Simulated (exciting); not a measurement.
Two BSE runs for the Cl K edge of KCl (Sylvite), space group Fm-3m. Run A: exciting, all-electron LAPW+lo, PBEsol, exchange and screened direct term (singlet BSE), 4×4×4 shifted k points, 28 conduction bands, |G+q| up to 3 bohr⁻¹, full RPA screening with nempty = 53, Lorentzian half width 0.45 eV. Run B differs in one setting: k mesh, kernel cutoff, basis, band set, screening or width.

Energy from the Kohn–Sham onset, core level to the lowest empty state found on the meshes used; one zero for both, scaled to A's maximum:

```
E (eV)     A     B
  -5.5  0.01  0.00
  -5.0  0.02  0.00
  -4.5  0.02  0.00
  -4.0  0.02  0.01
  -3.5  0.03  0.01
  -3.0  0.04  0.01
  -2.5  0.05  0.01
  -2.0  0.08  0.02
  -1.5  0.14  0.04
  -1.0  0.30  0.10
  -0.5  0.76  0.86
   0.0  0.99  1.33
   0.5  0.72  0.81
   1.0  0.44  0.31
   1.5  0.33  0.31
   2.0  0.28  0.22
   2.5  0.30  0.18
   3.0  0.45  0.54
   3.5  0.44  0.43
   4.0  0.31  0.28
   4.5  0.27  0.25
   5.0  0.25  0.28
   5.5  0.22  0.26
   6.0  0.17  0.14
   6.5  0.15  0.14
   7.0  0.13  0.11
   7.5  0.10  0.08
   8.0  0.09  0.03
   8.5  0.14  0.07
   9.0  0.25  0.42
   9.5  0.25  0.24
  10.0  0.22  0.24
  10.5  0.20  0.22
  11.0  0.19  0.14
  11.5  0.23  0.26
  12.0  0.28  0.46
  12.5  0.23  0.18
  13.0  0.18  0.18
  13.5  0.16  0.12
  14.0  0.16  0.16
  14.5  0.16  0.12
  15.0  0.18  0.23
  15.5  0.17  0.17
  16.0  0.15  0.12
  16.5  0.16  0.14
  17.0  0.18  0.19
  17.5  0.19  0.19
  18.0  0.21  0.18
  18.5  0.25  0.24
  19.0  0.29  0.43
  19.5  0.22  0.20
  20.0  0.16  0.14
  20.5  0.13  0.13
  21.0  0.11  0.12
  21.5  0.10  0.09
```

**Question.** Which is the likeliest?

The half width (eV) from 0.45 to 0.11. Against run A the r.m.s. difference is 44 %. The highest maximum lies at -0.3 eV (1.96), against -0.1 eV (1.00). Only the width of each line changes; the area stays. A table step wider than the lines misses their tops. Other settings could leave a like mark; this is the change that was made.

Wall times in the study that this comes from, which may hold more runs than are used here (exciting, PBEsol, LAPW, KCl, 2 atoms, k-mesh 4×4×4), on shared hosts:

| run | empty bands | hardware | wall time |
| --- | --- | --- | --- |
| SCF | – | 4 MPI ranks of Arm Neoverse V2 | 10 s |
| core-level BSE | 28 | 4 MPI ranks of Arm Neoverse V2 | 8 min |
| core-level BSE, from stored matrix elements | 28 | 4 threads of Arm Neoverse V2 | 20 s |

Each time is that of one step. Some steps read the files of earlier runs, which need not all be listed here.

[Banner, clock and machine lines of the logs are left out without a mark of their own.]

[Logs are printed without paths, hosts, clocks, repeated set-up lines and the standing remarks that a program may print on its own settings, such as how far it seeks lower states.]

[Hosts, paths, dates, database ids (printed as entryN), source tags and the programs' standing remarks are cut or masked in the printed files.]
